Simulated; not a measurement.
## H_i (bond centre, by O) in TiO2 (Pbcn), charge −1

One charge state (−1) of a hydrogen interstitial in TiO2 (Pbcn), run in a cell of 96 host atoms with 1 H put in.

Calculated with an electronic-structure code; plane-wave PAW DFT, r2SCAN; relaxation and single points of a defect supercell at fixed charge in a uniform background.

### 1. Starting point

The cell holds 97 atoms: 32 Ti, 64 O and 1 H. Its edges and angles: a = 9.092 Å, b = 11.028 Å, c = 9.789 Å, α = 90.0°, β = 90.0°, γ = 90.0°. It derives from TiO2 (space group Pbcn). Nearest the centre at fractional (0.318, 0.611, 0.583): H97 at 0.00 Å, Ti39 at 0.93 Å, O47 at 0.94 Å, O36 at 2.23 Å, O45 at 2.25 Å, O41 at 2.26 Å, O46 at 2.30 Å, Ti76 at 2.64 Å. The cell carries charge −1.

Known beforehand: the electronic dielectric constant, (8.12, 6.56, 7.66), and the static one, (96.87, 32.60, 88.33), computed on the host (DFPT, PBEsol, on the r2SCAN cell), and a cell off the functional's own equilibrium shifts the ionic part.

The cell's shortest repeat is 9.1 Å.

### 2. Relaxing the atoms, r2SCAN

Each atom starts 0.05 Å or so off its site in a random direction. Forces are taken at one point at (¼, ¼, ¼). The cell holds 1 electron more than the neutral one, with a uniform background that keeps it neutral on the whole.

Contents of qm1.relax/input.yaml:

```yaml
crystal:
  lattice:
    - [9.09219236, 0.0, 0.0]
    - [0.0, 11.02767219, 0.0]
    - [0.0, 0.0, 9.78926936]
  atoms:
    - { symbol: Ti, position: [0.25, 0.33790918, 0.375] }
    - { symbol: Ti, position: [0.0, 0.41209082, 0.125] }
[... 3 atom lines left out ...]
    - { symbol: O, position: [0.11443544, 0.44091944, 0.45958336] }
    - { symbol: O, position: [0.38556456, 0.44091944, 0.29041664] }
[... 5 atom lines left out ...]
    - { symbol: Ti, position: [0.25, 0.33790918, 0.875] }
    - { symbol: Ti, position: [0.0, 0.41209082, 0.625] }
[... 2 atom lines left out ...]
    - { symbol: O, position: [0.36443544, 0.30908056, 0.54041664] }
    - { symbol: O, position: [0.11443544, 0.44091944, 0.95958336] }
    - { symbol: O, position: [0.38556456, 0.44091944, 0.79041664] }
    - { symbol: O, position: [0.13556456, 0.30908056, 0.70958336] }
[... 4 atom lines left out ...]
    - { symbol: Ti, position: [0.25, 0.83790918, 0.375] }
[... 1 atom line left out ...]
    - { symbol: Ti, position: [0.25, 0.66209082, 0.125] }
    - { symbol: Ti, position: [0.0, 0.58790918, 0.375] }
[... 1 atom line left out ...]
    - { symbol: O, position: [0.11443544, 0.94091944, 0.45958336] }
    - { symbol: O, position: [0.38556456, 0.94091944, 0.29041664] }
    - { symbol: O, position: [0.13556456, 0.80908056, 0.20958336] }
    - { symbol: O, position: [0.36443544, 0.69091944, 0.29041664] }
    - { symbol: O, position: [0.11443544, 0.55908056, 0.20958336] }
    - { symbol: O, position: [0.38556456, 0.55908056, 0.04041664] }
    - { symbol: O, position: [0.13556456, 0.69091944, 0.45958336] }
    - { symbol: Ti, position: [0.25, 0.83790918, 0.875] }
    - { symbol: Ti, position: [0.0, 0.91209082, 0.625] }
    - { symbol: Ti, position: [0.25, 0.66209082, 0.625] }
    - { symbol: Ti, position: [0.0, 0.58790918, 0.875] }
    - { symbol: O, position: [0.36443544, 0.80908056, 0.54041664] }
[... 1 atom line left out ...]
    - { symbol: O, position: [0.38556456, 0.94091944, 0.79041664] }
    - { symbol: O, position: [0.13556456, 0.80908056, 0.70958336] }
    - { symbol: O, position: [0.36443544, 0.69091944, 0.79041664] }
    - { symbol: O, position: [0.11443544, 0.55908056, 0.70958336] }
    - { symbol: O, position: [0.38556456, 0.55908056, 0.54041664] }
    - { symbol: O, position: [0.13556456, 0.69091944, 0.95958336] }
[... 5 atom lines left out ...]
    - { symbol: O, position: [0.61443544, 0.44091944, 0.45958336] }
[... 7 atom lines left out ...]
    - { symbol: Ti, position: [0.5, 0.41209082, 0.625] }
[... 5 atom lines left out ...]
    - { symbol: O, position: [0.63556456, 0.30908056, 0.70958336] }
[... 7 atom lines left out ...]
    - { symbol: Ti, position: [0.5, 0.58790918, 0.375] }
[... 5 atom lines left out ...]
    - { symbol: O, position: [0.61443544, 0.55908056, 0.20958336] }
[... 1 atom line left out ...]
    - { symbol: O, position: [0.63556456, 0.69091944, 0.45958336] }
[... 1 atom line left out ...]
    - { symbol: Ti, position: [0.5, 0.91209082, 0.625] }
    - { symbol: Ti, position: [0.75, 0.66209082, 0.625] }
    - { symbol: Ti, position: [0.5, 0.58790918, 0.875] }
    - { symbol: O, position: [0.86443544, 0.80908056, 0.54041664] }
[... 2 atom lines left out ...]
    - { symbol: O, position: [0.63556456, 0.80908056, 0.70958336] }
    - { symbol: O, position: [0.86443544, 0.69091944, 0.79041664] }
    - { symbol: O, position: [0.61443544, 0.55908056, 0.70958336] }
    - { symbol: O, position: [0.88556456, 0.55908056, 0.54041664] }
[... 1 atom line left out ...]
    - { symbol: H, position: [0.317863, 0.611321, 0.582838] }
  host:
    repeats: [2, 2, 2]
    atoms:
      - { symbol: Ti, position: [0.5, 0.67581836, 0.75] }
      - { symbol: Ti, position: [0.0, 0.82418164, 0.25] }
      # ... 10 more atoms of the perfect host
total_charge: -1
basis:
  ecutwfc: 500
  xc_grid: 2
hamiltonian:
  xc: r2scan
  pseudopotentials: { kind: paw, paw: { folder: soft_1 } }
kpoints:
  mp_grid: { grid: [1, 1, 1], shift: [0.25, 0.25, 0.25] }
scf:
  occupations: { method: fixed }
  max_iter: 80
output:
  forces: true
  charged_corrections:
    epsilon: [8.12, 6.56, 7.66]
    static_epsilon: [96.87, 32.6, 88.33]
    defect_position: [0.317863, 0.611321, 0.582838]
relax:
  f_tol: 0.02
  max_steps: 80
  random_displacement: { amplitude: 0.05, seed: 7735 }
checkpoint:
  write: "../qm1.relax.run"
  compress: false
  write_wavefunctions: true
  write_every: 100000
```

Started as:

```bash
> dft run input.yaml --threads 4 --pin off --max-ram 15073MiB --backend cpu --events-out ev --progress --plain --runs-dir out
```

Numbers of over 12 decimals in the logs are rounded to 6 here.

Log:

```text
[... repeated set-up lines and file paths are left out, and long positions are rounded to six places ...]
Engine: dft, aarch64-unknown-linux-gnu
Pseudopotentials: kind: paw
Pseudopotential: Ti, paw, valence charge 12, recommended cutoff 500 eV (meta_gga), soft_1/Ti.paw
Pseudopotential: O, paw, valence charge 6, recommended cutoff 500 eV (meta_gga), soft_1/O.paw
Pseudopotential: H, paw, valence charge 1, recommended cutoff 500 eV (meta_gga), soft_1/H.paw
Functional definition: r2SCAN
  parameter k0 = 0.174
  parameter k1 = 0.065
  parameter a1 = 4.9479
  exchange = r2scan_x(k0 = k0, k1 = k1, a1 = a1)
  correlation = r2scan_c
Crystal: 97 atoms, lattice volume = 981.528 Å³
Basis set: ecut = 500 eV, 24899 PW (Γ), exchange–correlation on 144×162×144 points (8 copies of the dense FFT grid, shifted against one another)
Bands: 482, of which v1, the nominal top of the filled ones, is band 385 counted from 1 (384 counted from 0)
Symmetry: 1 space group operations
k-points: 1
Non-local potential: Ti, projectors of the file, l = 0: 3, l = 1: 2, l = 2: 3, l = 3: 1
Non-local potential: O, projectors of the file, l = 0: 2, l = 1: 2, l = 2: 1
Non-local potential: H, projectors of the file, l = 0: 2, l = 1: 1
PAW form: soft (Blöchl's): semilocal exchange-correlation on the pseudo side does not see the compensation charge
PAW frozen core: Ti, regenerated for the run's functional (the file was generated under x = pbe(κ = 0.804, μ = 0.219515), c = pbe(β = 0.066725))
PAW frozen core: O, regenerated for the run's functional (the file was generated under x = pbe(κ = 0.804, μ = 0.219515), c = pbe(β = 0.066725))
PAW one-centre angular grid: Ti, 590 points (default); XC on 160 Gauss nodes
PAW one-centre angular grid: O, 302 points (default); XC on 160 Gauss nodes
PAW one-centre angular grid: H, 302 points (default); XC on 160 Gauss nodes
Initial density: superposition of atomic densities (chi_scale 0.1, normalization cell, long waves kept (reshape's long-wave potential 0.08 eV rms))
Initial wavefunctions: pseudopotential atomic-orbital guess
Functional: x = r2scan, c = r2scan; τ floored in thin density (d = 2e-4 eV/Å³)
SCF iter   1: F=—  HF=-116669.274941 eV  |F-HF|=—  |Δ(HF+E_count)|=         —  Δρ=8.84e-2  dr2=8.69e1  dr2_τ=1.20e1  ethr=3.10e-3  ⟨swp⟩=4.0  Hψ=1847  notcnv=0  defer=64
preconditioner: auto → Resta (q_TF=auto, 2.620 Å⁻¹)  ε∞=7.1  [insulator: Δε(μ)=0.217 eV  Ē_g=10.869 eV  n_scr=286 (ndim 8)  ℏωp=26.9 eV  f_vac=0.000  ε∞_Penn≈7.1]
SCF iter   2: F=—  HF=-116670.693287 eV  |F-HF|=—  |Δ(HF+E_count)|=    1.42e0  Δρ=5.27e-2  dr2=2.79e1  dr2_τ=3.75e0  ethr=3.10e-3  ⟨swp⟩=2.0  Hψ=883  notcnv=0  defer=82
SCF iter   3: F=—  HF=-116669.151832 eV  |F-HF|=—  |Δ(HF+E_count)|=    1.54e0  Δρ=2.91e-2  dr2=7.53e0  dr2_τ=4.17e-1  ethr=3.10e-3  ⟨swp⟩=2.0  Hψ=907  notcnv=0  defer=90
SCF iter   4: F=—  HF=-116670.412443 eV  |F-HF|=—  |Δ(HF+E_count)|=    1.26e0  Δρ=2.46e-2  dr2=8.38e0  dr2_τ=4.17e-1  ethr=9.78e-4  ⟨swp⟩=3.0  Hψ=1306  notcnv=0  defer=90
SCF iter   5: F=—  HF=-116670.103803 eV  |F-HF|=—  |Δ(HF+E_count)|=   3.09e-1  Δρ=1.79e-2  dr2=7.52e0  dr2_τ=2.16e-1  ethr=9.78e-4  ⟨swp⟩=3.0  Hψ=1289  notcnv=0  defer=81
SCF iter   6: F=—  HF=-116669.899590 eV  |F-HF|=—  |Δ(HF+E_count)|=   2.04e-1  Δρ=1.30e-2  dr2=2.83e0  dr2_τ=1.03e-1  ethr=9.77e-4  ⟨swp⟩=3.0  Hψ=1138  notcnv=0  defer=84
SCF iter   7: F=—  HF=-116669.849445 eV  |F-HF|=—  |Δ(HF+E_count)|=   5.01e-2  Δρ=6.67e-3  dr2=7.08e-1  dr2_τ=4.16e-2  ethr=3.67e-4  ⟨swp⟩=3.0  Hψ=605  notcnv=0  defer=93
SCF iter   8: F=—  HF=-116669.817475 eV  |F-HF|=—  |Δ(HF+E_count)|=   3.20e-2  Δρ=3.56e-3  dr2=2.29e-1  dr2_τ=4.58e-3  ethr=9.19e-5  ⟨swp⟩=3.0  Hψ=661  notcnv=0  defer=95
SCF iter   9: F=—  HF=-116669.808805 eV  |F-HF|=—  |Δ(HF+E_count)|=   8.67e-3  Δρ=2.63e-3  dr2=1.17e-1  dr2_τ=3.12e-3  ethr=2.98e-5  ⟨swp⟩=2.0  Hψ=516  notcnv=0  defer=95
SCF iter  10: F=—  HF=-116669.804430 eV  |F-HF|=—  |Δ(HF+E_count)|=   4.38e-3  Δρ=1.57e-3  dr2=3.85e-2  dr2_τ=1.78e-3  ethr=1.52e-5  ⟨swp⟩=3.0  Hψ=595  notcnv=0  defer=95
SCF iter  11: F=—  HF=-116669.802769 eV  |F-HF|=—  |Δ(HF+E_count)|=   1.66e-3  Δρ=8.38e-4  dr2=9.49e-3  dr2_τ=5.27e-4  ethr=5.00e-6  ⟨swp⟩=3.0  Hψ=590  notcnv=0  defer=95
SCF iter  12: F=—  HF=-116669.803971 eV  |F-HF|=—  |Δ(HF+E_count)|=   1.20e-3  Δρ=3.34e-4  dr2=1.53e-3  dr2_τ=1.06e-4  ethr=1.23e-6  ⟨swp⟩=2.0  Hψ=741  notcnv=0  defer=95
SCF iter  13: F=—  HF=-116669.803980 eV  |F-HF|=—  |Δ(HF+E_count)|=   8.43e-6  Δρ=1.76e-4  dr2=4.08e-4  dr2_τ=1.96e-5  ethr=1.99e-7  ⟨swp⟩=2.0  Hψ=400  notcnv=0  defer=95
SCF iter  14: F=—  HF=-116669.803992 eV  |F-HF|=—  |Δ(HF+E_count)|=   1.27e-5  Δρ=8.99e-5  dr2=1.45e-4  dr2_τ=7.46e-6  ethr=5.29e-8  ⟨swp⟩=2.0  Hψ=591  notcnv=0  defer=95
SCF iter  15: F=—  HF=-116669.803992 eV  |F-HF|=—  |Δ(HF+E_count)|=   6.10e-7  Δρ=4.34e-5  dr2=2.40e-5  dr2_τ=1.41e-6  ethr=1.88e-8  ⟨swp⟩=2.0  Hψ=590  notcnv=0  defer=95
SCF iter  16: F=—  HF=-116669.803994 eV  |F-HF|=—  |Δ(HF+E_count)|=   2.43e-6  Δρ=4.56e-5  dr2=3.24e-5  dr2_τ=1.45e-6  ethr=1.30e-9  ⟨swp⟩=4.0  Hψ=1256  notcnv=0
SCF iter  17: F=-116669.803990 eV  HF=-116669.803994 eV  |F-HF|=3.60e-6  |Δ(HF+E_count)|=   2.32e-7  Δρ=1.99e-5  dr2=5.12e-6  dr2_τ=2.94e-7  ethr=1.30e-9  ⟨swp⟩=2.0  Hψ=1461  notcnv=0
SCF 1 converged in 17 iterations: F = -116669.803990 eV  dr2 = 5.12e-6
  greatest PAW one-centre occupation: 1.005 electrons in one spin orbital (limit 2), on the Ti atom at site 38 (counted from 0), in its partial waves of l = 1
relax step   1: F+E_penalty+E_count = -116669.80399025 eV  Δ(F+E_penalty+E_count) = +0.000e0 eV  max|allowed force component| = 2.838e1 eV/Å  Δτ_max = 0.0000 Å  (17 SCF iters, dr2 threshold 1.00e-5 eV, accepted)
[... the SCF cycles and remarks between the steps are left out from here to the last step ...]
relax step   2: F+E_penalty+E_count = -116678.10128321 eV  Δ(F+E_penalty+E_count) = -8.297e0 eV  max|allowed force component| = 1.181e1 eV/Å  Δτ_max = 0.1433 Å  (12 SCF iters, dr2 threshold 1.00e-4 eV, accepted)
relax step   3: F+E_penalty+E_count = -116681.50003500 eV  Δ(F+E_penalty+E_count) = -3.399e0 eV  max|allowed force component| = 4.832e0 eV/Å  Δτ_max = 0.1864 Å  (11 SCF iters, dr2 threshold 1.00e-4 eV, accepted)
relax step   4: F+E_penalty+E_count = -116683.04797311 eV  Δ(F+E_penalty+E_count) = -1.548e0 eV  max|allowed force component| = 2.086e0 eV/Å  Δτ_max = 0.1949 Å  (10 SCF iters, dr2 threshold 1.00e-4 eV, accepted)
relax step   5: F+E_penalty+E_count = -116683.50347717 eV  Δ(F+E_penalty+E_count) = -4.555e-1 eV  max|allowed force component| = 1.731e0 eV/Å  Δτ_max = 0.2000 Å  (8 SCF iters, dr2 threshold 1.00e-4 eV, accepted)
[...]
relax step  10: F+E_penalty+E_count = -116685.16734030 eV  Δ(F+E_penalty+E_count) = -2.538e-1 eV  max|allowed force component| = 1.323e0 eV/Å  Δτ_max = 0.2000 Å  (11 SCF iters, dr2 threshold 1.00e-4 eV, accepted)
relax step  11: F+E_penalty+E_count = -116685.32028182 eV  Δ(F+E_penalty+E_count) = -1.529e-1 eV  max|allowed force component| = 4.766e-1 eV/Å  Δτ_max = 0.2000 Å  (11 SCF iters, dr2 threshold 1.00e-4 eV, accepted)
relax step  12: F+E_penalty+E_count = -116685.31850910 eV  Δ(F+E_penalty+E_count) = +1.773e-3 eV  max|allowed force component| = 4.471e-1 eV/Å  Δτ_max = 0.1817 Å  (10 SCF iters, dr2 threshold 2.95e-5 eV, rejected (line search))
relax step  13: F+E_penalty+E_count = -116685.35332249 eV  Δ(F+E_penalty+E_count) = -3.304e-2 eV  max|allowed force component| = 1.863e-1 eV/Å  Δτ_max = 0.0894 Å  (14 SCF iters, accepted)
relax step  14: F+E_penalty+E_count = -116685.35584152 eV  Δ(F+E_penalty+E_count) = -2.519e-3 eV  max|allowed force component| = 8.046e-2 eV/Å  Δτ_max = 0.0394 Å  (10 SCF iters, dr2 threshold 4.50e-6 eV, accepted)
relax step  15: F+E_penalty+E_count = -116685.35831836 eV  Δ(F+E_penalty+E_count) = -2.477e-3 eV  max|allowed force component| = 5.748e-2 eV/Å  Δτ_max = 0.0120 Å  (9 SCF iters, dr2 threshold 9.89e-7 eV, accepted)
relax step  16: F+E_penalty+E_count = -116685.35930722 eV  Δ(F+E_penalty+E_count) = -9.889e-4 eV  max|allowed force component| = 3.667e-2 eV/Å  Δτ_max = 0.0131 Å  (9 SCF iters, dr2 threshold 6.16e-7 eV, accepted)
relax step  17: F+E_penalty+E_count = -116685.36072187 eV  Δ(F+E_penalty+E_count) = -1.415e-3 eV  max|allowed force component| = 9.147e-3 eV/Å  Δτ_max = 0.0058 Å  (8 SCF iters, dr2 threshold 5.48e-7 eV, accepted)
iter 1 solved again at ethr=5.73e-11 eV; its pass at ethr=3.10e-3 eV (dr2=4.41e-7 eV) is discarded
SCF iter   1: F=—  HF=-116685.360722 eV  |F-HF|=—  |Δ(HF+E_count)|=         —  Δρ=5.71e-6  dr2=4.41e-7  dr2_τ=3.64e-8  ethr=5.73e-11  ⟨swp⟩=1.0  Hψ=1169  notcnv=0  defer=74
SCF iter   2: F=—  HF=-116685.360722 eV  |F-HF|=—  |Δ(HF+E_count)|=   2.75e-8  Δρ=5.51e-6  dr2=5.10e-7  dr2_τ=2.99e-8  ethr=5.73e-11  ⟨swp⟩=3.0  Hψ=774  notcnv=0  defer=74
SCF iter   3: F=-116685.360722 eV  HF=-116685.360722 eV  |F-HF|=2.64e-8  |Δ(HF+E_count)|=   3.34e-8  Δρ=2.15e-6  dr2=6.43e-8  dr2_τ=2.78e-9  ethr=1.30e-11  ⟨swp⟩=3.0  Hψ=1451  notcnv=0
SCF 18 converged in 3 iterations: F = -116685.360722 eV  dr2 = 6.43e-8
relax step  18: F+E_penalty+E_count = -116685.36072215 eV  Δ(F+E_penalty+E_count) = -2.835e-7 eV  max|allowed force component| = 9.054e-3 eV/Å  Δτ_max = 0.0000 Å  (3 SCF iters, accepted)
NSCF: frozen V_eff on 1 k-points
the band table was solved once a step of the walk had ended and its energy, with any forces and stress, was formed, with the checks that follow a solve (1723 applications of the Hamiltonian). They found nothing against the state; [...]
iter 1 solved again at ethr=8.29e-12 eV; its pass at ethr=3.10e-3 eV (dr2=6.39e-8 eV) is discarded
SCF iter   1: F=—  HF=-116685.360722 eV  |F-HF|=—  |Δ(HF+E_count)|=         —  Δρ=2.15e-6  dr2=6.44e-8  dr2_τ=2.78e-9  ethr=8.29e-12  ⟨swp⟩=1.0  Hψ=1339  notcnv=0
SCF iter   2: F=—  HF=-116685.360722 eV  |F-HF|=—  |Δ(HF+E_count)|=   2.03e-8  Δρ=4.42e-6  dr2=5.58e-7  dr2_τ=1.21e-8  ethr=8.29e-12  ⟨swp⟩=5.0  Hψ=1269  notcnv=0  recentre
SCF iter   3: F=-116685.360722 eV  HF=-116685.360722 eV  |F-HF|=7.50e-8  |Δ(HF+E_count)|=   1.25e-8  Δρ=2.06e-6  dr2=9.66e-8  dr2_τ=2.73e-9  ethr=8.29e-12  ⟨swp⟩=3.0  Hψ=1439  notcnv=0
SCF 19 converged in 3 iterations: F = -116685.360722 eV  dr2 = 9.66e-8
NSCF: frozen V_eff on 1 k-points
the band table was solved once a step of the walk had ended and its energy, with any forces and stress, was formed, with the checks that follow a solve (1376 applications of the Hamiltonian). They found nothing against the state; [...]
SCF converged after 3 iterations
Free energy (F): -116685.360722 eV
Harris-Foulkes:  -116685.360722 eV  (|F-HF|=7.50e-8)
Internal energy: -116685.360722 eV  (E = F + TS)
E sigma→0 (E₀):  -116685.360722 eV
Fermi energy:    11.749812 eV
--- Per-component energies (eV) ---
  E_band       = -6789.109444
  E_kinetic    = 19848.898595
  E_local      = -49491.036200  (includes V_loc(G=0)·N_el)
  E_nonlocal   = 5105.196076
  E_hartree    = 18632.927942
  E_xc         = -8210.253509
  E_vxc        = -11796.633452  (∫ρ·V_xc dr)
  E_paw        = -44080.993734  (= ΣΔE_a)
  E_vpaw       = -8475.409280  (= ΣTr[D̂ρ^β])
  E_aug_tail   = 0.016602  (compensation charges beyond the density's cutoff)
  E_vtau       = 754.002103  (kinetic-family band-sum trace: ∫τ·v_τ [+ j·A + Jᵃ·Aᵃ] dr)
  E_ewald      = -58479.961658
  E_core_change = -10.154836  (= ΣΔE_core)
  E_smearing   = -0.000000  (= −TS)
  E_closure    = -0.000000  (closes the sum)
  E_deformation_potential = -19.176530  (in the stress; not in F)
  Σ components = -116685.360722   (vs F -116685.360722, Δ=0.00e0)
--- Forces (eV/Å), atoms counted from 1 ---
  atom   1  Ti    -0.00265899     0.00681900     0.00312604
  atom   2  Ti     0.00109053    -0.00156716     0.00410500
  [... 16 atoms left out ...]
  atom  19  O      0.00428876     0.00350548    -0.00182030
  [... 16 atoms left out ...]
  atom  36  O     -0.00215659     0.00029922    -0.00322296
  [... 2 atoms left out ...]
  atom  39  Ti    -0.00024946    -0.00345864     0.00103195
  [... 1 atom left out ...]
  atom  41  O      0.00014493     0.00130229    -0.00253928
  [... 3 atoms left out ...]
  atom  45  O     -0.00091862    -0.00015667     0.00014024
  atom  46  O     -0.00311933    -0.00164661    -0.00018433
  atom  47  O      0.00693496    -0.00672519    -0.00500597
  [... 14 atoms left out ...]
  atom  62  Ti    -0.00177506    -0.00343773     0.00109607
  [... 13 atoms left out ...]
  atom  76  Ti    -0.00039354    -0.00626523    -0.00192480
  [... 20 atoms left out ...]
  atom  97  H     -0.00746694    -0.00394019    -0.00256883
  max |Σ_I F_I| component: 8.72e-3 eV/Å
--- Charged-cell corrections in eV (Makov–Payne, q = -1.000 e, ε = [96.870, 32.600, 88.330]) ---
  F (periodic)     = -116685.360722  (uncorrected; the corrections below are reported, never added to it)
  E_corr1          = +0.025420  (monopole, q²α_M/2ε̄L, of the cell on which ε is isotropic)
  F Makov-Payne    = -116685.335302  (F + E_corr1; no measured alignment; for a localised charge, not one spread in a band: unchecked)
  no potential alignment in this run, which stands beside a crystal: run the host's input off dft write-host-input, and read the two finished runs by dft place-levels (neither reads a slab, a wire or a sheet, whose cell leaves a vacuum)
--- Band table (eV) ---
  k-point 0: bands = ["-49.9349", "-49.9200", "-49.9196", "-49.9129", [... 474 left out ...] "13.7287", "13.7694", "14.3127", "14.3748"]
--- Relaxed structure (18 steps of the walk, 17 accepted, 0 SCFs on fresh bases) ---
  F+E_penalty+E_count = -116685.36072215 eV   max|allowed force component| = 9.054e-3 eV/Å
  atoms:
    - { symbol: Ti, position: [0.250522, 0.329137, 0.370093] }
    - { symbol: Ti, position: [-0.000617, 0.415273, 0.125679] }
    [... 16 atoms left out ...]
    - { symbol: O, position: [0.386293, 0.440649, 0.790831] }
    [... 16 atoms left out ...]
    - { symbol: O, position: [0.135261, 0.690631, 0.460746] }
    [... 2 atoms left out ...]
    - { symbol: Ti, position: [0.239166, 0.682790, 0.636250] }
    [... 1 atom left out ...]
    - { symbol: O, position: [0.364927, 0.810653, 0.542274] }
    [... 3 atoms left out ...]
    - { symbol: O, position: [0.365128, 0.692030, 0.793984] }
    - { symbol: O, position: [0.113202, 0.563294, 0.709327] }
    - { symbol: O, position: [0.371394, 0.556089, 0.538243] }
    [... 14 atoms left out ...]
    - { symbol: Ti, position: [0.502917, 0.409593, 0.627651] }
    [... 13 atoms left out ...]
    - { symbol: Ti, position: [0.506149, 0.586897, 0.367424] }
    [... 20 atoms left out ...]
    - { symbol: H, position: [0.283005, 0.511717, 0.505154] }
```

The job ended after 15 min (4 threads of Arm Neoverse V2, shared host; peak memory 3.7 GiB).

(Part 1 of 2 ends here.)

[Logs are printed without paths, hosts, clocks, repeated set-up lines and the standing remarks that a program may print on its own settings, such as how far it seeks lower states.]

[Hosts, paths, dates, database ids (printed as entryN), source tags and the programs' standing remarks are cut or masked in the printed files.]

[A defect's name tells the site on which it was built; relaxed atoms can leave that site.]

[For some hosts the program warned that the k-mesh of the response run may be too coarse for force constants and the static dielectric constant; such warnings are not shown here.]
